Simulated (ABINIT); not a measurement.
# Completion of the band sum in GW: CaF2 (Fluorite), part 2 of 2

Aim: few bands, with and without a completion of the sum over empty states, for CaF2 (Fluorite).

ABINIT 10.8.3; PBE and many-body steps on it, plane waves. Known limits of the many-body steps: not at the basis limit.

So far. Step 3 (Screening, 6×6×6 mesh, 133 bands, screening to 190.5 eV): Local fields lower ε∞ by 8 %. Step 4 (133 bands): The gap on the mesh goes from 7.33 eV to 10.30 eV, a correction of +2.97 eV.

## Step 6: 22 bands

This step: G0W0 on PBE, plane waves, norm-conserving pseudopotentials.

The input, run.abi:

```
acell 3*1.0 Angstrom
rprim 
  -0.000000000000 2.731000000000 2.731000000000
  2.731000000000 0.000000000000 2.731000000000
  2.731000000000 2.731000000000 -0.000000000000
ntypat 2
znucl 20 9
natom 3
typat 1 2 2
xred 
  0.000000000000 0.000000000000 0.000000000000
  0.250000000000 0.250000000000 0.250000000000
  0.750000000000 0.750000000000 0.750000000000
pp_dirpath "pseudos"
pseudos "Ca.upf, F.upf"
ecut 36
ngkpt 6 6 6
nshiftk 1
shiftk 0 0 0
kptopt 1
chksymbreak 0
istwfk *1
occopt 1
irdwfk 1
optdriver 4
nband 22
gwcalctyp 0
ecutsigx 36
symsigma 1
nkptgw 2
kptgw 
  0.5000000000 0.5000000000 0.0000000000
  0.0000000000 0.0000000000 0.0000000000
bdgw 
  10 14
  10 15
ecuteps 7
irdscr 1
ppmodel 1
indata_prefix "in"
outdata_prefix "out"
tmpdata_prefix "tmp"
```

On the command line:

```sh
$ OMP_NUM_THREADS=1 mpirun -n 8 abinit run.abi > log
```

The program printed:

```text
.Version 10.8.3 of ABINIT. v10.8.2 released Aug 2026.

 Symmetries : space group Fm -3 m (#225); Bravais cF (face-center cubic)
[... echo of the input left out ...]
== DATASET  1 ==================================================================
-   mpi_nproc: 8, omp_nthreads: 1 (-1 if OMP is not activated)

--- !DatasetInfo
iteration_state: {dtset: 1, }
dimensions: {natom: 3, nkpt: 16, mband: 22, nsppol: 1, nspinor: 1, nspden: 1, mpw: 2874, }
cutoff_energies: {ecut:  36.0, pawecutdg:  -1.0, }
electrons: {nelect:   2.40000000E+01, charge:   0.00000000E+00, occopt:   1.00000000E+00, tsmear:   1.00000000E-02, }

 SIGMA: Calculation of the GW corrections

 Based on a program developped by R.W. Godby, V. Olevano, G. Onida, and L. Reining.
 Incorporated in ABINIT by V. Olevano, G.-M. Rignanese, and M. Torrent.
.Using double precision arithmetic ; gwpc =  8

[... cell and pseudopotentials left out ...]
--------------------------------------------------------------------------------

 ==== K-mesh for the wavefunctions ====
 Number of points in the irreducible wedge :    16
[... list of points left out ...]
 Together with 48 symmetry operations and time-reversal symmetry
 yields   216 points in the full Brillouin Zone.

 ==== Q-mesh for screening function ====
 Number of points in the irreducible wedge :    16
[... list of points left out ...]
 Together with 48 symmetry operations and time-reversal symmetry
 yields   216 points in the full Brillouin Zone.

 vcoul_init : cutoff-mode = AUXILIARY_FUNCTION
 q-points for optical limit:   1
     1)      0.000010    0.000020    0.000030
 setmesh: FFT mesh size selected  =    40x   40x   40
          total number of points  =        64000

 Number of electrons calculated from density =   24.0000; Expected =   24.0000
[...]
number of omega for Sigma on real axis              0
 max omega for Sigma on real axis  [eV]           0.00
 zcut for avoiding poles [eV]                     0.10

 EPSILON^-1 parameters (SCR file):
 dimension of the eps^-1 matrix on file            259
 dimension of the eps^-1 matrix used               259
 number of plane-waves for wavefunctions          2741
 number of bands                                    22
 number of q-points in IBZ                          16
 number of frequencies                               2
 number of real frequencies                          1
 number of imag frequencies                          1

 matrix elements of self-energy operator (all in [eV])

 Perturbative Calculation

--- !SelfEnergy_ee
iteration_state: {dtset: 1, }
kpoint     : [   0.500,    0.500,    0.000, ]
spin       : 1
KS_gap     :    8.145
QP_gap     :   13.445
Delta_QP_KS:    5.301
data: !SigmaeeData |
     Band     E0 <VxcDFT>   SigX SigC(E0)      Z dSigC/dE  Sig(E)    E-E0       E
       10   0.851 -22.573 -30.137   5.262   0.802  -0.248 -24.418  -1.846  -0.994
       11   0.851 -22.573 -30.137   5.262   0.802  -0.248 -24.418  -1.846  -0.994
       12   1.210 -23.182 -30.767   5.324   0.802  -0.247 -24.996  -1.814  -0.604
[...]
--- !SelfEnergy_ee
iteration_state: {dtset: 1, }
kpoint     : [   0.000,    0.000,    0.000, ]
spin       : 1
KS_gap     :    7.585
QP_gap     :   11.371
Delta_QP_KS:    3.786
data: !SigmaeeData |
     Band     E0 <VxcDFT>   SigX SigC(E0)      Z dSigC/dE  Sig(E)    E-E0       E
[...]
14  10.399 -14.763  -7.265  -2.337   0.877  -0.140 -10.235   4.528  14.927
       15  10.399 -14.763  -7.265  -2.337   0.877  -0.140 -10.235   4.528  14.927

== END DATASET(S) ==============================================================
================================================================================

 -outvars: echo values of variables after computation  --------
           etotal      0.0000000000E+00
            nband          22
             nkpt          16
          spgroup         225
 [... the other variables as echoed above ...]

 Calculation completed.
```

The job ended after 9.1 s (8 MPI ranks of Intel Xeon Platinum 8259CL at 2.50GHz (Skylake/Cascade Lake), shared host; peak memory 1.6 GiB).

Numbers from this step:

```
G0W0 gap on the points computed              : 11.06 eV
starting gap on the mesh                     : 7.332 eV
k of the valence top                         : 0.5, 0.5, 0
k of the conduction bottom                   : 0, 0, 0
Z at the valence top                         : 0.802
Z at the conduction bottom                   : 0.897
least direct G0W0 gap on the computed points : 11.37 eV
```

Against G0W0 in ABINIT (6×6×6 mesh, 133 bands, screening to 190.5 eV, Godby-Needs plasmon pole), the gap moves by +0.759 eV.

## Step 7: Screening, 6×6×6 mesh, 22 bands, screening to 190.5 eV

This step: RPA screening on PBE, plane waves, norm-conserving pseudopotentials.

Edit run.abi of step 6 so:

```diff
@@ -24,17 +24,10 @@
 irdwfk 1
-optdriver 4
+optdriver 3
 nband 22
-gwcalctyp 0
-ecutsigx 36
-symsigma 1
-nkptgw 2
-kptgw 
-  0.5000000000 0.5000000000 0.0000000000
-  0.0000000000 0.0000000000 0.0000000000
-bdgw 
-  10 14
-  10 15
 ecuteps 7
-irdscr 1
-ppmodel 1
+inclvkb 2
+awtr 1
+symchi 1
+gwcomp 1
+gwencomp 3
 indata_prefix "in"
```

The program printed:

```text
.Version 10.8.3 of ABINIT. v10.8.2 released Aug 2026.

 Symmetries : space group Fm -3 m (#225); Bravais cF (face-center cubic)
[... echo of the input left out ...]
== DATASET  1 ==================================================================
-   mpi_nproc: 8, omp_nthreads: 1 (-1 if OMP is not activated)

--- !DatasetInfo
iteration_state: {dtset: 1, }
dimensions: {natom: 3, nkpt: 16, mband: 22, nsppol: 1, nspinor: 1, nspden: 1, mpw: 2874, }
cutoff_energies: {ecut:  36.0, pawecutdg:  -1.0, }
[...]
--------------------------------------------------------------------------------
[... chi0 elements left out ...]
 For q-point:  0.000010 0.000020 0.000030
  dielectric constant =   1.9926
  dielectric constant without local fields =   2.1138

  Average fulfillment of the sum rule on Im[epsilon] for q-point    1 :    130.17  [%]
[... wings left out ...]
  q-point number  2        q = ( 0.166667, 0.000000, 0.000000) [r.l.u.]
--------------------------------------------------------------------------------
[... chi0 elements left out ...]
  Average fulfillment of the sum rule on Im[epsilon] for q-point    2 :    153.70  [%]

 [... 14 further q-points ...]
```

It took 2 min on 8 MPI ranks; peak memory 1.9 GiB; 16 min of CPU time.

Numbers from this step:

```yaml
eps_infinity_with_local_fields_on_this_mesh_along_the_program_s_q_direction: 1.993
the_same_without_local_fields: 2.114
plasma_frequency: 28.50 eV
plane_waves_in_the_screening_matrix: 259
```

## Step 8: 22 bands, completed

This step: G0W0 on PBE, plane waves, norm-conserving pseudopotentials.

Edit run.abi of step 7 so:

```diff
@@ -24,8 +24,17 @@
 irdwfk 1
-optdriver 3
+optdriver 4
 nband 22
+gwcalctyp 0
+ecutsigx 36
+symsigma 1
+nkptgw 2
+kptgw 
+  0.5000000000 0.5000000000 0.0000000000
+  0.0000000000 0.0000000000 0.0000000000
+bdgw 
+  10 14
+  10 15
 ecuteps 7
-inclvkb 2
-awtr 1
-symchi 1
+irdscr 1
+ppmodel 1
 gwcomp 1
```

The program printed:

```text
.Version 10.8.3 of ABINIT. v10.8.2 released Aug 2026.

 Symmetries : space group Fm -3 m (#225); Bravais cF (face-center cubic)
[... echo of the input left out ...]
== DATASET  1 ==================================================================
-   mpi_nproc: 8, omp_nthreads: 1 (-1 if OMP is not activated)

--- !DatasetInfo
iteration_state: {dtset: 1, }
dimensions: {natom: 3, nkpt: 16, mband: 22, nsppol: 1, nspinor: 1, nspden: 1, mpw: 2874, }
cutoff_energies: {ecut:  36.0, pawecutdg:  -1.0, }
[...]
Band     E0 <VxcDFT>   SigX SigC(E0)      Z dSigC/dE  Sig(E)    E-E0       E
[...]
14  10.399 -14.763  -7.265  -3.638   0.888  -0.126 -11.334   3.429  13.828
       15  10.399 -14.763  -7.265  -3.638   0.888  -0.126 -11.334   3.429  13.828

== END DATASET(S) ==============================================================
================================================================================

 -outvars: echo values of variables after computation  --------
           etotal      0.0000000000E+00
            nband          22
             nkpt          16
          spgroup         225
 [... the other variables as echoed above ...]

 Calculation completed.
```

It took 9.8 s on 8 MPI ranks; peak memory 1.7 GiB.

This step gave:

```
G0W0 gap on the points computed              : 11.09 eV
starting gap on the mesh                     : 7.332 eV
k of the valence top                         : 0.5, 0.5, 0
k of the conduction bottom                   : 0, 0, 0
least direct G0W0 gap on the computed points : 11.39 eV
```

Against G0W0 in ABINIT (6×6×6 mesh, 133 bands, screening to 190.5 eV, Godby-Needs plasmon pole), the gap moves by +0.787 eV.

## Step 9: Screening, 6×6×6 mesh, 54 bands, screening to 190.5 eV

This step: RPA screening on PBE, plane waves, norm-conserving pseudopotentials.

Edit run.abi of step 8 so:

```diff
@@ -24,19 +24,8 @@
 irdwfk 1
-optdriver 4
-nband 22
-gwcalctyp 0
-ecutsigx 36
-symsigma 1
-nkptgw 2
-kptgw 
-  0.5000000000 0.5000000000 0.0000000000
-  0.0000000000 0.0000000000 0.0000000000
-bdgw 
-  10 14
-  10 15
+optdriver 3
+nband 54
 ecuteps 7
-irdscr 1
-ppmodel 1
-gwcomp 1
-gwencomp 3
+inclvkb 2
+awtr 1
+symchi 1
 indata_prefix "in"
```

The program printed:

```text
.Version 10.8.3 of ABINIT. v10.8.2 released Aug 2026.

 Symmetries : space group Fm -3 m (#225); Bravais cF (face-center cubic)
[... echo of the input left out ...]
== DATASET  1 ==================================================================
-   mpi_nproc: 8, omp_nthreads: 1 (-1 if OMP is not activated)

--- !DatasetInfo
iteration_state: {dtset: 1, }
dimensions: {natom: 3, nkpt: 16, mband: 54, nsppol: 1, nspinor: 1, nspden: 1, mpw: 2874, }
cutoff_energies: {ecut:  36.0, pawecutdg:  -1.0, }
[...]
--------------------------------------------------------------------------------
[... chi0 elements left out ...]
 For q-point:  0.000010 0.000020 0.000030
  dielectric constant =   2.1682
  dielectric constant without local fields =   2.3417

  Average fulfillment of the sum rule on Im[epsilon] for q-point    1 :     41.06  [%]
[... wings left out ...]
  q-point number  2        q = ( 0.166667, 0.000000, 0.000000) [r.l.u.]
--------------------------------------------------------------------------------
[... chi0 elements left out ...]
  Average fulfillment of the sum rule on Im[epsilon] for q-point    2 :     60.75  [%]

 [... 14 further q-points ...]
```

Run time: 80 s. Hardware: 8 MPI ranks; peak memory 1.9 GiB.

Numbers from this step:

```
ε∞ with local fields, on this mesh, along the program's q direction : 2.168
the same without local fields                                       : 2.342
plasma frequency                                                    : 28.50 eV
plane waves in the screening matrix                                 : 259
```

## Step 10: 54 bands

This step: G0W0 on PBE, plane waves, norm-conserving pseudopotentials.

Edit run.abi of step 9 so:

```diff
@@ -24,8 +24,17 @@
 irdwfk 1
-optdriver 3
+optdriver 4
 nband 54
+gwcalctyp 0
+ecutsigx 36
+symsigma 1
+nkptgw 2
+kptgw 
+  0.5000000000 0.5000000000 0.0000000000
+  0.0000000000 0.0000000000 0.0000000000
+bdgw 
+  10 14
+  10 15
 ecuteps 7
-inclvkb 2
-awtr 1
-symchi 1
+irdscr 1
+ppmodel 1
 indata_prefix "in"
```

The program printed:

```text
.Version 10.8.3 of ABINIT. v10.8.2 released Aug 2026.

 Symmetries : space group Fm -3 m (#225); Bravais cF (face-center cubic)
[... echo of the input left out ...]
== DATASET  1 ==================================================================
-   mpi_nproc: 8, omp_nthreads: 1 (-1 if OMP is not activated)

--- !DatasetInfo
iteration_state: {dtset: 1, }
dimensions: {natom: 3, nkpt: 16, mband: 54, nsppol: 1, nspinor: 1, nspden: 1, mpw: 2874, }
cutoff_energies: {ecut:  36.0, pawecutdg:  -1.0, }
[...]
Band     E0 <VxcDFT>   SigX SigC(E0)      Z dSigC/dE  Sig(E)    E-E0       E
[...]
14  10.399 -14.763  -7.265  -3.412   0.876  -0.142 -11.185   3.578  13.977
       15  10.399 -14.763  -7.265  -3.412   0.876  -0.142 -11.185   3.578  13.977

== END DATASET(S) ==============================================================
================================================================================

 -outvars: echo values of variables after computation  --------
           etotal      0.0000000000E+00
            nband          54
             nkpt          16
          spgroup         225
 [... the other variables as echoed above ...]

 Calculation completed.
```

It took 13 s on 8 MPI ranks; peak memory 1.9 GiB.

Numbers from this step:

- G0W0 gap on the points computed: 10.25 eV
- starting gap on the mesh: 7.332 eV
- k of the valence top: 0.5, 0.5, 0
- k of the conduction bottom: 0, 0, 0
- least direct G0W0 gap on the computed points: 10.58 eV

Against G0W0 in ABINIT (6×6×6 mesh, 133 bands, screening to 190.5 eV, Godby-Needs plasmon pole), the gap moves by −0.054 eV.

## Step 11: Screening, 6×6×6 mesh, 54 bands, screening to 190.5 eV

This step: RPA screening on PBE, plane waves, norm-conserving pseudopotentials.

Edit run.abi of step 10 so:

```diff
@@ -24,17 +24,10 @@
 irdwfk 1
-optdriver 4
+optdriver 3
 nband 54
-gwcalctyp 0
-ecutsigx 36
-symsigma 1
-nkptgw 2
-kptgw 
-  0.5000000000 0.5000000000 0.0000000000
-  0.0000000000 0.0000000000 0.0000000000
-bdgw 
-  10 14
-  10 15
 ecuteps 7
-irdscr 1
-ppmodel 1
+inclvkb 2
+awtr 1
+symchi 1
+gwcomp 1
+gwencomp 2
 indata_prefix "in"
```

The program printed:

```text
.Version 10.8.3 of ABINIT. v10.8.2 released Aug 2026.

 Symmetries : space group Fm -3 m (#225); Bravais cF (face-center cubic)
[... echo of the input left out ...]
== DATASET  1 ==================================================================
-   mpi_nproc: 8, omp_nthreads: 1 (-1 if OMP is not activated)

--- !DatasetInfo
iteration_state: {dtset: 1, }
dimensions: {natom: 3, nkpt: 16, mband: 54, nsppol: 1, nspinor: 1, nspden: 1, mpw: 2874, }
cutoff_energies: {ecut:  36.0, pawecutdg:  -1.0, }
[...]
--------------------------------------------------------------------------------
[... chi0 elements left out ...]
 For q-point:  0.000010 0.000020 0.000030
  dielectric constant =   2.1720
  dielectric constant without local fields =   2.3417

  Average fulfillment of the sum rule on Im[epsilon] for q-point    1 :     96.70  [%]
[... wings left out ...]
  q-point number  2        q = ( 0.166667, 0.000000, 0.000000) [r.l.u.]
--------------------------------------------------------------------------------
[... chi0 elements left out ...]
  Average fulfillment of the sum rule on Im[epsilon] for q-point    2 :     98.73  [%]

 [... 14 further q-points ...]
```

Wall time 2.9 min (8 MPI ranks); peak memory 2.1 GiB; 23 min of CPU time.

This step gave:

- ε∞ with local fields, on this mesh, along the program's q direction: 2.172
- the same without local fields: 2.342
- plasma frequency: 28.50 eV
- plane waves in the screening matrix: 259

## Step 12: 54 bands, completed

This step: G0W0 on PBE, plane waves, norm-conserving pseudopotentials.

Edit run.abi of step 11 so:

```diff
@@ -24,8 +24,17 @@
 irdwfk 1
-optdriver 3
+optdriver 4
 nband 54
+gwcalctyp 0
+ecutsigx 36
+symsigma 1
+nkptgw 2
+kptgw 
+  0.5000000000 0.5000000000 0.0000000000
+  0.0000000000 0.0000000000 0.0000000000
+bdgw 
+  10 14
+  10 15
 ecuteps 7
-inclvkb 2
-awtr 1
-symchi 1
+irdscr 1
+ppmodel 1
 gwcomp 1
```

The program printed:

```text
.Version 10.8.3 of ABINIT. v10.8.2 released Aug 2026.

 Symmetries : space group Fm -3 m (#225); Bravais cF (face-center cubic)
[... echo of the input left out ...]
== DATASET  1 ==================================================================
-   mpi_nproc: 8, omp_nthreads: 1 (-1 if OMP is not activated)

--- !DatasetInfo
iteration_state: {dtset: 1, }
dimensions: {natom: 3, nkpt: 16, mband: 54, nsppol: 1, nspinor: 1, nspden: 1, mpw: 2874, }
cutoff_energies: {ecut:  36.0, pawecutdg:  -1.0, }
[...]
Band     E0 <VxcDFT>   SigX SigC(E0)      Z dSigC/dE  Sig(E)    E-E0       E
[...]
14  10.399 -14.763  -7.265  -4.338   0.877  -0.140 -11.991   2.772  13.172
       15  10.399 -14.763  -7.265  -4.338   0.877  -0.140 -11.991   2.772  13.172

== END DATASET(S) ==============================================================
================================================================================

 -outvars: echo values of variables after computation  --------
           etotal      0.0000000000E+00
            nband          54
             nkpt          16
          spgroup         225
 [... the other variables as echoed above ...]

 Calculation completed.
```

Elapsed: 13 s, on 8 MPI ranks; peak memory 1.9 GiB; 1.8 min of CPU time.

Numbers from this step:

```yaml
g0w0_gap_on_the_points_computed: 10.60 eV
starting_gap_on_the_mesh: 7.332 eV
k_of_the_valence_top: 0.5, 0.5, 0
k_of_the_conduction_bottom: 0, 0, 0
least_direct_g0w0_gap_on_the_computed_points: 10.90 eV
```

Against G0W0 in ABINIT (6×6×6 mesh, 133 bands, screening to 190.5 eV, Godby-Needs plasmon pole), the gap moves by +0.293 eV.

## Step 13: Side by side

Times are wall times on 8 MPI ranks of Intel Xeon Platinum 8259CL at 2.50GHz (Skylake/Cascade Lake), shared host, good to a factor of about two. A run's time includes the screening step that it read.

```tsv
run	mesh	bands	screening cutoff (eV)	DFT gap (eV)	gap on the mesh (eV)	direct (eV)	ε∞ used	time
133 bands	6×6×6	133	190.5	7.332	10.302	10.623	2.18	4.7 min
22 bands	6×6×6	22	190.5	7.332	11.061	11.372	1.98	36 s
22 bands, completed	6×6×6	22	190.5	7.332	11.089	11.392	1.99	2.2 min
54 bands	6×6×6	54	190.5	7.332	10.248	10.575	2.17	93 s
54 bands, completed	6×6×6	54	190.5	7.332	10.595	10.904	2.17	3.1 min
```

## Step 14: Outcome

```yaml
133_bands: 10.302 eV
22_bands: 11.061 eV
22_bands_completed: 11.089 eV
54_bands: 10.248 eV
54_bands_completed: 10.595 eV
```

**Reading.** 22 bands: +0.759 eV against 133 bands. 22 bands, completed: +0.787 eV against 133 bands. 54 bands: −0.054 eV against 133 bands. 54 bands, completed: +0.293 eV against 133 bands. The row with most bands is itself short of the limit, so it is no exact reference, and agreement of a truncated run with it can be a cancellation between the edges. In the G0W0 runs levels were corrected at 2 k points alone, so a gap called «on the mesh» is the least over those, and an edge elsewhere would be missed.

[Paths, hosts, dates, memory and timing lines, banners, echoed tables and standing remarks are left out of the program output.]

[Logs are printed without paths, hosts, clocks, repeated set-up lines and the standing remarks that a program may print on its own settings, such as how far it seeks lower states.]

[Runs of the session that timed out or met a known fault of the program may be left out.]

[Hosts, paths, dates, database ids (printed as entryN), source tags and the programs' standing remarks are cut or masked in the printed files.]

[G0W0 gaps are taken among the corrected bands and points alone; a level outside them can change the order at an edge.]

[Where the unnamed code stands beside ABINIT at settings called matched, ABINIT's density can come from a denser mesh and the files from another edition; pairs whose starting gaps differed by over 0.03 eV were left out, so agreement reads better than it is.]
